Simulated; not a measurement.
# Charge state −1 of Mo_Al in AlN (F-43m)

One charge state (−1) of a substitutional impurity in AlN (F-43m), run in a cell of 54 host atoms with 1 Al taken out and 1 Mo put in.

Calculated with an electronic-structure code; plane-wave PAW DFT, r2SCAN; relaxation and single points of a defect supercell at fixed charge in a uniform background.

### 1. The structure

The cell holds 54 atoms: 26 Al, 27 N and 1 Mo. Its edges and angles: a = 9.269 Å, b = 9.269 Å, c = 9.269 Å, α = 60.0°, β = 60.0°, γ = 60.0°. It derives from AlN (space group F-43m). Nearest the centre at fractional (0.333, 0.667, 0.667): Mo35 at 0.00 Å, N34 at 1.89 Å, N30 at 1.89 Å, N18 at 1.89 Å, N36 at 1.89 Å, Al23 at 3.09 Å, Al31 at 3.09 Å, Al5 at 3.09 Å. The cell carries charge −1.

Structure file:

```xyz
54
Lattice="0.0000 6.5542 6.5542 6.5542 0.0000 6.5542 6.5542 6.5542 0.0000" Properties=species:S:1:pos:R:3 pbc="T T T"
Al    0.0000    0.0000    0.0000
N     1.0924    1.0924    1.0924
Al    2.1847    2.1847    0.0000
N     3.2771    3.2771    1.0924
Al    4.3695    4.3695    0.0000
N     5.4618    5.4618    1.0924
Al    2.1847    0.0000    2.1847
N     3.2771    1.0924    3.2771
Al    4.3695    2.1847    2.1847
N     5.4618    3.2771    3.2771
Al    6.5542    4.3695    2.1847
N     7.6466    5.4618    3.2771
Al    4.3695    0.0000    4.3695
N     5.4618    1.0924    5.4618
Al    6.5542    2.1847    4.3695
N     7.6466    3.2771    5.4618
Al    8.7389    4.3695    4.3695
N     9.8313    5.4618    5.4618
Al    0.0000    2.1847    2.1847
N     1.0924    3.2771    3.2771
Al    2.1847    4.3695    2.1847
N     3.2771    5.4618    3.2771
Al    4.3695    6.5542    2.1847
N     5.4618    7.6466    3.2771
Al    2.1847    2.1847    4.3695
N     3.2771    3.2771    5.4618
Al    4.3695    4.3695    4.3695
N     5.4618    5.4618    5.4618
Al    6.5542    6.5542    4.3695
N     7.6466    7.6466    5.4618
Al    4.3695    2.1847    6.5542
N     5.4618    3.2771    7.6466
Al    6.5542    4.3695    6.5542
N     7.6466    5.4618    7.6466
Mo    8.7389    6.5542    6.5542
N     9.8313    7.6466    7.6466
Al    0.0000    4.3695    4.3695
N     1.0924    5.4618    5.4618
Al    2.1847    6.5542    4.3695
N     3.2771    7.6466    5.4618
Al    4.3695    8.7389    4.3695
N     5.4618    9.8313    5.4618
Al    2.1847    4.3695    6.5542
N     3.2771    5.4618    7.6466
Al    4.3695    6.5542    6.5542
N     5.4618    7.6466    7.6466
Al    6.5542    8.7389    6.5542
N     7.6466    9.8313    7.6466
Al    4.3695    4.3695    8.7389
N     5.4618    5.4618    9.8313
Al    6.5542    6.5542    8.7389
N     7.6466    7.6466    9.8313
Al    8.7389    8.7389    8.7389
N     9.8313    9.8313    9.8313
```

Known beforehand: the electronic dielectric constant, 4.64, and the static one, 8.51, computed on the host (DFPT, PBEsol, on the r2SCAN cell), and a cell off the functional's own equilibrium shifts the ionic part.

The cell's shortest repeat is 9.3 Å.

The run is spin-polarised, with the moment locked to 2 μB.

### 2. Geometry, r2SCAN

Random displacements of about 0.05 Å break the site symmetry at the start, so that the relaxation can reach a distorted minimum if there is one. Forces are taken at one point at (¼, ¼, ¼). The cell holds 1 electron more than the neutral one, with a uniform background that keeps it neutral on the whole. The moment is locked at 2 μB to get this spin state; other moments, where tried, are runs of their own.

Input file qm1_M2.relax/input.yaml:

```yaml
crystal:
  lattice:
    - [0.0, 6.55418986, 6.55418986]
    - [6.55418986, 0.0, 6.55418986]
    - [6.55418986, 6.55418986, 0.0]
  atoms:
    - { symbol: Al, position: [0.0, 0.0, 0.0] }
    - { symbol: "N", position: [0.08333333, 0.08333333, 0.08333333] }
    - { symbol: Al, position: [0.0, 0.0, 0.33333333] }
    - { symbol: "N", position: [0.08333333, 0.08333333, 0.41666667] }
    - { symbol: Al, position: [0.0, 0.0, 0.66666667] }
    - { symbol: "N", position: [0.08333333, 0.08333333, 0.75] }
    - { symbol: Al, position: [0.0, 0.33333333, 0.0] }
    - { symbol: "N", position: [0.08333333, 0.41666667, 0.08333333] }
    - { symbol: Al, position: [0.0, 0.33333333, 0.33333333] }
    - { symbol: "N", position: [0.08333333, 0.41666667, 0.41666667] }
    - { symbol: Al, position: [0.0, 0.33333333, 0.66666667] }
    - { symbol: "N", position: [0.08333333, 0.41666667, 0.75] }
    - { symbol: Al, position: [0.0, 0.66666667, 0.0] }
    - { symbol: "N", position: [0.08333333, 0.75, 0.08333333] }
    - { symbol: Al, position: [0.0, 0.66666667, 0.33333333] }
    - { symbol: "N", position: [0.08333333, 0.75, 0.41666667] }
    - { symbol: Al, position: [0.0, 0.66666667, 0.66666667] }
    - { symbol: "N", position: [0.08333333, 0.75, 0.75] }
    - { symbol: Al, position: [0.33333333, 0.0, 0.0] }
    - { symbol: "N", position: [0.41666667, 0.08333333, 0.08333333] }
    - { symbol: Al, position: [0.33333333, 0.0, 0.33333333] }
    - { symbol: "N", position: [0.41666667, 0.08333333, 0.41666667] }
    - { symbol: Al, position: [0.33333333, 0.0, 0.66666667] }
    - { symbol: "N", position: [0.41666667, 0.08333333, 0.75] }
    - { symbol: Al, position: [0.33333333, 0.33333333, 0.0] }
    - { symbol: "N", position: [0.41666667, 0.41666667, 0.08333333] }
    - { symbol: Al, position: [0.33333333, 0.33333333, 0.33333333] }
    - { symbol: "N", position: [0.41666667, 0.41666667, 0.41666667] }
    - { symbol: Al, position: [0.33333333, 0.33333333, 0.66666667] }
    - { symbol: "N", position: [0.41666667, 0.41666667, 0.75] }
    - { symbol: Al, position: [0.33333333, 0.66666667, 0.0] }
    - { symbol: "N", position: [0.41666667, 0.75, 0.08333333] }
    - { symbol: Al, position: [0.33333333, 0.66666667, 0.33333333] }
    - { symbol: "N", position: [0.41666667, 0.75, 0.41666667] }
    - { symbol: Mo, position: [0.33333333, 0.66666667, 0.66666667], spin: 2.0 }
    - { symbol: "N", position: [0.41666667, 0.75, 0.75] }
    - { symbol: Al, position: [0.66666667, 0.0, 0.0] }
    - { symbol: "N", position: [0.75, 0.08333333, 0.08333333] }
    - { symbol: Al, position: [0.66666667, 0.0, 0.33333333] }
    - { symbol: "N", position: [0.75, 0.08333333, 0.41666667] }
    - { symbol: Al, position: [0.66666667, 0.0, 0.66666667] }
    - { symbol: "N", position: [0.75, 0.08333333, 0.75] }
    - { symbol: Al, position: [0.66666667, 0.33333333, 0.0] }
    - { symbol: "N", position: [0.75, 0.41666667, 0.08333333] }
    - { symbol: Al, position: [0.66666667, 0.33333333, 0.33333333] }
    - { symbol: "N", position: [0.75, 0.41666667, 0.41666667] }
    - { symbol: Al, position: [0.66666667, 0.33333333, 0.66666667] }
    - { symbol: "N", position: [0.75, 0.41666667, 0.75] }
    - { symbol: Al, position: [0.66666667, 0.66666667, 0.0] }
    - { symbol: "N", position: [0.75, 0.75, 0.08333333] }
    - { symbol: Al, position: [0.66666667, 0.66666667, 0.33333333] }
    - { symbol: "N", position: [0.75, 0.75, 0.41666667] }
    - { symbol: Al, position: [0.66666667, 0.66666667, 0.66666667] }
    - { symbol: "N", position: [0.75, 0.75, 0.75] }
  host:
    repeats: [3, 3, 3]
    atoms:
      - { symbol: Al, position: [0.0, 0.0, 0.0] }
      - { symbol: "N", position: [0.25, 0.25, 0.25] }
total_charge: -1
basis:
  ecutwfc: 500
  xc_grid: 2
hamiltonian:
  xc: r2scan
  pseudopotentials: { kind: paw, paw: { folder: soft_1 } }
kpoints:
  mp_grid: { grid: [1, 1, 1], shift: [0.25, 0.25, 0.25] }
magnetization:
  spin_polarized: true
  initial_magnetization: 2
  spin_locking: { lock_magnetization: hard }
scf:
  occupations: { method: fixed }
  max_iter: 60
output:
  forces: true
  charged_corrections:
    epsilon: 4.64
    static_epsilon: 8.51
    defect_position: [0.333333, 0.666667, 0.666667]
relax:
  f_tol: 0.02
  max_steps: 80
  random_displacement: { amplitude: 0.05, seed: 8514 }
checkpoint:
  write: "../qm1_M2.relax.run"
  compress: false
  write_wavefunctions: true
  write_every: 100000
```

Command:

```bash
$ dft run input.yaml --threads 4 --pin off --max-ram 7536MiB --backend cpu --events-out ev --progress --plain --runs-dir out
```

Numbers of over 12 decimals in the logs are rounded to 6 here.

Log:

```text
[... repeated set-up lines and file paths are left out, and long positions are rounded to six places ...]
Warning: This run holds its total moment fixed (magnetization.spin_locking.lock_magnetization: hard) and mixes its density by anderson or broyden (scf.mixing.algorithm, typed or taken by auto). [...]
Engine: dft, aarch64-unknown-linux-gnu
Pseudopotentials: kind: paw
Pseudopotential: Al, paw, valence charge 3, recommended cutoff 500 eV (meta_gga), soft_1/Al.paw
Pseudopotential: N, paw, valence charge 5, recommended cutoff 500 eV (meta_gga), soft_1/N.paw
Pseudopotential: Mo, paw, valence charge 14, recommended cutoff 500 eV (meta_gga), soft_1/Mo.paw
Functional definition: r2SCAN
  parameter k0 = 0.174
  parameter k1 = 0.065
  parameter a1 = 4.9479
  exchange = r2scan_x(k0 = k0, k1 = k1, a1 = a1)
  correlation = r2scan_c
Crystal: 54 atoms, lattice volume = 563.102 Å³
Basis set: ecut = 500 eV, 14331 PW (Γ), exchange–correlation on 144×144×144 points (8 copies of the dense FFT grid, shifted against one another)
Bands: 169, of which v1, the nominal top of the filled ones, is band 114 counted from 1 (113 counted from 0)
Symmetry: 1 space group operations
k-points: 1
Non-local potential: Al, projectors of the file, l = 0: 2, l = 1: 2, l = 2: 1
Non-local potential: N, projectors of the file, l = 0: 2, l = 1: 2, l = 2: 1
Non-local potential: Mo, projectors of the file, l = 0: 3, l = 1: 2, l = 2: 2, l = 3: 1
PAW form: soft (Blöchl's): semilocal exchange-correlation on the pseudo side does not see the compensation charge
PAW frozen core: Al, regenerated for the run's functional (the file was generated under x = pbe(κ = 0.804, μ = 0.219515), c = pbe(β = 0.066725))
PAW frozen core: N, regenerated for the run's functional (the file was generated under x = pbe(κ = 0.804, μ = 0.219515), c = pbe(β = 0.066725))
PAW frozen core: Mo, regenerated for the run's functional (the file was generated under x = pbe(κ = 0.804, μ = 0.219515), c = pbe(β = 0.066725))
PAW one-centre angular grid: Al, 302 points (default); XC on 160 Gauss nodes
PAW one-centre angular grid: N, 302 points (default); XC on 160 Gauss nodes
PAW one-centre angular grid: Mo, 590 points (default); XC on 160 Gauss nodes
Initial density: superposition of atomic densities (chi_scale 0.1, normalization cell, long waves kept (reshape's long-wave potential 0.04 eV rms))
Starting moments: Σ|m| = 2 μB on 1 of 54 sites
Initial wavefunctions: pseudopotential atomic-orbital guess
Functional: x = r2scan, c = r2scan; τ floored in thin density (d = 2e-4 eV/Å³)
SCF iter   1: F=—  HF=-29499.903526 eV  |F-HF|=—  |Δ(HF+E_count)|=         —  Δρ=7.17e-2 (↑7.17e-2 ↓6.75e-2)  dr2=1.40e2  dr2_τ=3.88e0  dr2_m=8.41e-1  M=2.000 μB ∫|m|=2.123 μB  β_m=1.20  ethr=3.10e-3  ⟨swp⟩=5.0  Hψ=1098  notcnv=0  defer=101
preconditioner: auto → Resta (q_TF=auto, 2.347 Å⁻¹)  ε∞=3.4  [insulator: Δε(μ)=0.184 eV  Ē_g=14.973 eV  n_scr=112 (ndim 8)  ℏωp=23.2 eV  f_vac=0.000  ε∞_Penn≈3.4]
spin=Collinear: Resta preconditioning applied to the charge; magnetization (m = ρ↑ − ρ↓) channel mixes plain (no charge-response kernel on spin).
SCF iter   2: F=—  HF=-29475.210697 eV  |F-HF|=—  |Δ(HF+E_count)|=    2.47e1  Δρ=3.60e-2 (↑3.60e-2 ↓3.47e-2)  dr2=3.47e1  dr2_τ=5.88e-1  dr2_m=1.88e-1  M=2.000 μB ∫|m|=2.147 μB  β_m=1.20  ethr=3.10e-3  ⟨swp⟩=3.0  Hψ=599  notcnv=0  defer=104  κ⁻¹=1.0e0(r=1)
SCF iter   3: F=—  HF=-29471.858130 eV  |F-HF|=—  |Δ(HF+E_count)|=    3.35e0  Δρ=2.10e-2 (↑2.10e-2 ↓2.07e-2)  dr2=8.90e0  dr2_τ=1.06e-1  dr2_m=3.23e-2  M=2.000 μB ∫|m|=2.344 μB  β_m=1.20  ethr=3.10e-3  ⟨swp⟩=3.0  Hψ=599  notcnv=0  defer=101  κ⁻¹=1.6e-1(r=2)
SCF iter   4: F=—  HF=-29472.262061 eV  |F-HF|=—  |Δ(HF+E_count)|=   4.04e-1  Δρ=1.31e-2 (↑1.31e-2 ↓1.31e-2)  dr2=2.04e0  dr2_τ=2.85e-2  dr2_m=4.45e-3  M=2.000 μB ∫|m|=2.576 μB  β_m=1.20  ethr=3.10e-3  ⟨swp⟩=2.0  Hψ=432  notcnv=0  defer=103  κ⁻¹=7.2e-3(r=3)
SCF iter   5: F=—  HF=-29472.481219 eV  |F-HF|=—  |Δ(HF+E_count)|=   2.19e-1  Δρ=5.99e-3 (↑5.98e-3 ↓5.99e-3)  dr2=4.41e-1  dr2_τ=7.67e-3  dr2_m=3.45e-3  M=2.000 μB ∫|m|=2.659 μB  β_m=1.20  ethr=8.96e-4  ⟨swp⟩=2.0  Hψ=306  notcnv=0  defer=106  κ⁻¹=2.9e-3(r=4)
SCF iter   6: F=—  HF=-29472.550840 eV  |F-HF|=—  |Δ(HF+E_count)|=   6.96e-2  Δρ=1.77e-3 (↑1.43e-3 ↓1.77e-3)  dr2=5.57e-2  dr2_τ=5.16e-4  dr2_m=2.36e-3  M=2.000 μB ∫|m|=2.788 μB  β_m=1.20  ethr=1.94e-4  ⟨swp⟩=2.0  Hψ=414  notcnv=0  defer=106  κ⁻¹=4.9e-4(r=5)
SCF iter   7: F=—  HF=-29472.570431 eV  |F-HF|=—  |Δ(HF+E_count)|=   1.96e-2  Δρ=1.97e-3 (↑1.06e-3 ↓1.97e-3)  dr2=5.52e-2  dr2_τ=3.47e-4  dr2_m=2.59e-3  M=2.000 μB ∫|m|=2.877 μB  β_m=1.20  ethr=2.44e-5  ⟨swp⟩=3.0  Hψ=478  notcnv=0  defer=106  κ⁻¹=4.9e-5(r=6)
SCF iter   8: F=—  HF=-29472.566876 eV  |F-HF|=—  |Δ(HF+E_count)|=   3.56e-3  Δρ=1.93e-3 (↑1.07e-3 ↓1.93e-3)  dr2=5.23e-2  dr2_τ=3.48e-4  dr2_m=2.50e-3  M=2.000 μB ∫|m|=2.860 μB  β_m=1.20  ethr=2.42e-5  ⟨swp⟩=2.0  Hψ=244  notcnv=0  defer=106  κ⁻¹=3.5e-7(r=7)
SCF iter   9: F=—  HF=-29472.542324 eV  |F-HF|=—  |Δ(HF+E_count)|=   2.46e-2  Δρ=1.79e-3 (↑9.63e-4 ↓1.79e-3)  dr2=4.39e-2  dr2_τ=3.57e-4  dr2_m=2.11e-3  M=2.000 μB ∫|m|=2.724 μB  β_m=1.20  ethr=2.29e-5  ⟨swp⟩=3.5  Hψ=482  notcnv=0  defer=106  κ⁻¹=2.9e-7(r=8)
[...]
relax step  10: F+E_penalty+E_count = -29476.45424447 eV  Δ(F+E_penalty+E_count) = -1.443e-3 eV  max|allowed force component| = 1.593e-2 eV/Å  Δτ_max = 0.0123 Å  (8 SCF iters, accepted)
NSCF: frozen V_eff on 1 k-points
the band table was solved once a step of the walk had ended and its energy, with any forces and stress, was formed, with the checks that follow a solve (1889 applications of the Hamiltonian). They found nothing against the state; [...]
iter 1 solved again at ethr=2.96e-11 eV; its pass at ethr=3.10e-3 eV (dr2=6.75e-8 eV) is discarded
SCF iter   1: F=—  HF=-29476.454244 eV  |F-HF|=—  |Δ(HF+E_count)|=         —  Δρ=2.33e-6 (↑2.33e-6 ↓2.23e-6)  dr2=6.74e-8  dr2_τ=1.32e-9  dr2_m=1.98e-9  M=2.000 μB ∫|m|=2.981 μB  β_m=1.20  ethr=2.96e-11  ⟨swp⟩=1.0  Hψ=944  notcnv=0
SCF iter   2: F=-29476.454244 eV  HF=-29476.454244 eV  |F-HF|=2.55e-8  |Δ(HF+E_count)|=   2.86e-8  Δρ=1.66e-6 (↑1.66e-6 ↓1.61e-6)  dr2=3.77e-8  dr2_τ=5.05e-10  dr2_m=2.55e-10  M=2.000 μB ∫|m|=2.981 μB  ethr=2.96e-11  ⟨swp⟩=3.0  Hψ=802  notcnv=0
SCF 11 converged in 2 iterations: F = -29476.454244 eV  dr2 = 3.77e-8
NSCF: frozen V_eff on 1 k-points
the band table was solved once a step of the walk had ended and its energy, with any forces and stress, was formed, with the checks that follow a solve (1311 applications of the Hamiltonian). They found nothing against the state; [...]
SCF converged after 2 iterations
Stability not checked: this state was not tested for a lower state beside it, because the mixer in use, unlike msr1, does not test its closes by its own steps (another_mixer; see scf.mixing.algorithm and scf.lower_state_search)
Magnetization: 2.0000 μB (115.0000 up, 113.0000 down)
Absolute magnetization: 2.9962 μB (∫|ρ↑−ρ↓|, with the PAW one-centre terms)
Spin contamination: 0.5656 ħ² per cell (⟨S²⟩ above its minimum at these occupations)
Per-site moments (μB) at R_I (Å): [(0.000665115, 0.772017), (-0.000261394, 0.779277), (-4.365827903781112e-5, 0.779387), [... 51 left out ...]
Free energy (F): -29476.454244 eV
Harris-Foulkes:  -29476.454244 eV  (|F-HF|=2.55e-8)
Internal energy: -29476.454244 eV  (E = F + TS)
E sigma→0 (E₀):  -29476.454244 eV
Fermi energy:    10.448198 (↑ 10.119858, ↓ 10.448198) eV
--- Per-component energies (eV) ---
  E_band       = 163.427431
  E_kinetic    = 4689.139821
  E_local      = -7335.689782  (includes V_loc(G=0)·N_el)
  E_nonlocal   = 1322.191415
  E_hartree    = 2770.184253
  E_xc         = -2745.908590
  E_vxc        = -3410.652121  (∫ρ·V_xc dr)
  E_paw        = -19092.121229  (= ΣΔE_a)
  E_vpaw       = -827.267805  (= ΣTr[D̂ρ^β])
  E_aug_tail   = -0.000154  (compensation charges beyond the density's cutoff)
  E_vtau       = 185.338124  (kinetic-family band-sum trace: ∫τ·v_τ [+ j·A + Jᵃ·Aᵃ] dr)
  E_ewald      = -9081.667718
  E_core_change = -2.582261  (= ΣΔE_core)
  E_smearing   = -0.000000  (= −TS)
  E_closure    = 0.000000  (closes the sum)
  E_deformation_potential = -17.554329  (in the stress; not in F)
  Σ components = -29476.454244   (vs F -29476.454244, Δ=0.00e0)
--- Forces (eV/Å), atoms counted from 1 ---
  atom   1  Al    -0.00353122    -0.00104373    -0.00192385
  atom   2  N     -0.00111749    -0.00015318     0.00212215
  [... 2 atoms left out ...]
  atom   5  Al    -0.00770477     0.00075181     0.00566967
  [... 7 atoms left out ...]
  atom  13  Al    -0.00089618     0.00701879    -0.00019312
  [... 4 atoms left out ...]
  atom  18  N     -0.00197056     0.01579963     0.01152309
  [... 4 atoms left out ...]
  atom  23  Al    -0.01381417    -0.00352556    -0.00733800
  [... 6 atoms left out ...]
  atom  30  N      0.00535240    -0.00962845     0.00609956
  atom  31  Al    -0.00804600    -0.00314918    -0.00427227
  [... 2 atoms left out ...]
  atom  34  N      0.00718719     0.00108910     0.01056503
  atom  35  Mo    -0.00246923    -0.01063440    -0.01609773
  atom  36  N     -0.00728972    -0.01075204     0.00516278
  [... 16 atoms left out ...]
  atom  53  Al     0.00348690    -0.00119866    -0.00371168
  [... 1 atom left out ...]
  max |Σ_I F_I| component: 5.37e-3 eV/Å
--- Charged-cell corrections in eV (Makov–Payne, q = -1.000 e, ε = 8.510) ---
  F (periodic)     = -29476.454244  (uncorrected; the corrections below are reported, never added to it)
  E_corr1          = +0.295917  (monopole, q²α_M/2εL)
  F Makov-Payne    = -29476.158328  (F + E_corr1; no measured alignment; for a localised charge, not one spread in a band: unchecked)
  no potential alignment in this run, which stands beside a crystal: run the host's input off dft write-host-input, and read the two finished runs by dft place-levels (neither reads a slab, a wire or a sheet, whose cell leaves a vacuum)
--- Band table (eV) ---
  k-point 0 ↑: bands = ["-53.2981", "-27.1809", "-26.8900", "-26.5399", [... 161 left out ...] "18.4314", "18.4945", "18.5419", "18.9070"]
  k-point 0 ↓: bands = ["-52.1110", "-25.8572", "-25.7866", "-24.9429", [... 161 left out ...] "18.4882", "18.5617", "18.5922", "18.9542"]
--- Relaxed structure (10 steps of the walk, 9 accepted, 0 SCFs on fresh bases) ---
  F+E_penalty+E_count = -29476.45424447 eV   max|allowed force component| = 1.593e-2 eV/Å
  atoms:
    - { symbol: Al, position: [-0.000412, -0.000116, -0.000435] }
    - { symbol: N, position: [0.083478, 0.083976, 0.082003] }
    [... 2 atoms left out ...]
    - { symbol: Al, position: [-0.002736, 0.004144, 0.662847] }
    [... 7 atoms left out ...]
    - { symbol: Al, position: [0.005366, 0.666149, -0.004501] }
    [... 4 atoms left out ...]
    - { symbol: N, position: [0.066320, 0.760687, 0.746112] }
    [... 4 atoms left out ...]
    - { symbol: Al, position: [0.333936, 0.004451, 0.665253] }
    [... 6 atoms left out ...]
    - { symbol: N, position: [0.427259, 0.387746, 0.757814] }
    - { symbol: Al, position: [0.330450, 0.663341, 0.001782] }
    [... 2 atoms left out ...]
    - { symbol: N, position: [0.414871, 0.758320, 0.400881] }
    - { symbol: Mo, position: [0.336903, 0.648034, 0.698662] }
    - { symbol: N, position: [0.426087, 0.760933, 0.757235] }
    [... 16 atoms left out ...]
    - { symbol: Al, position: [0.669553, 0.666126, 0.662356] }
    [... 1 atom left out ...]
```

Elapsed: 3.9 min, on 4 threads of Arm Neoverse V1, shared host; peak memory 1.9 GiB.

Relaxation path:

```csv
step,energy less that of the first step (eV),largest force component (eV/Å)
1,0.0000,4.0254
2,-2.7796,1.7493
3,-3.3721,1.6351
4,-3.7119,0.3803
5,-3.7516,0.4298
6,-3.5865,1.6894
7,-3.8001,0.3224
8,-3.8203,0.3570
9,-3.8300,0.0735
10,-3.8314,0.0159
```

Relaxation step 6 was tried and not accepted.

The atoms that moved most (Å, from the sites as typed, ahead of the random displacement, the mean shift of all atoms taken out):

```csv
atom,dx,dy,dz,length
Mo35,0.089,0.234,-0.097,0.268
N30,-0.137,0.121,-0.119,0.218
N36,0.120,0.110,0.135,0.212
N18,0.046,-0.136,-0.040,0.149
N34,-0.048,-0.114,0.044,0.132
Al51,0.045,-0.006,-0.048,0.066
N26,0.005,0.052,-0.004,0.052
Al13,-0.032,0.006,0.033,0.046
```

The largest force component ends at 0.0159 eV/Å, within the tolerance of 0.02 eV/Å. The energy fell by 3.83 eV, counted from the randomly displaced start.

Neighbours of Mo35 at the end:

```csv
atom,distance (Å)
N30,1.985
N36,1.989
N18,2.076
N34,2.260
Al31,2.853
Al25,2.853
Al13,2.921
Al53,3.012
Al47,3.012
```

(Part 1 of 2 ends here.)

[Logs are printed without paths, hosts, clocks, repeated set-up lines and the standing remarks that a program may print on its own settings, such as how far it seeks lower states.]

[Hosts, paths, dates, database ids (printed as entryN), source tags and the programs' standing remarks are cut or masked in the printed files.]

[A defect's name tells the site on which it was built; relaxed atoms can leave that site.]

[For some hosts the program warned that the k-mesh of the response run may be too coarse for force constants and the static dielectric constant; such warnings are not shown here.]
